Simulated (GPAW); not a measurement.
# Calculated records

Dielectric function and optical constants of NaH. Symmetry: Fm-3m, No. 225, cubic system. The conventional cell has a = 4.880 Å, b = 4.880 Å, c = 4.880 Å, α = 90.00°, β = 90.00°, γ = 90.00°. Na has 6 H at 2.44 Å nearest. Nearest to H lie 6 Na at 2.44 Å. Farther neighbours are not listed. The calculation used DFT, PBE, plane-wave PAW (GPAW data sets), scalar-relativistic, RPA, optical limit in GPAW 26.7.0, with response mesh 12×12×12, line width 0.15 eV, local field cutoff 50 eV, cutoff 500 eV, RPA kernel. The electronic dielectric constant ε∞, mean over x, y and z (by symmetry where fewer were run) (RPA) is 2.81. The main peak of Im epsilon, first axis is 5.56 eV. The centre of weight of the strongest loss peak in the window, first axis is 10.7 eV. It took 1 run, 4.6 s in all on 1 thread of Arm Neoverse V1, shared host (the runs of this entry). At this level (PBE, RPA) NaH has ε∞ = 2.81 and n = 1.69 at 1550 nm, and Im ε peaks at 5.6 eV. Local fields change the static value along x from 3.11 to 2.81 (-10 %). Excitons and phonon-assisted transitions are missing; PBE gaps are as a rule too small, which pulls the onset down and ε∞ up. Distinct maxima of Im ε, read by a parabola through the highest points, lie at 5.56 eV (7.8), 6.64 eV (3.7) and 7.52 eV (2.2).

[Hosts, paths, dates, database ids (printed as entryN), source tags and the programs' standing remarks are cut or masked in the printed files.]
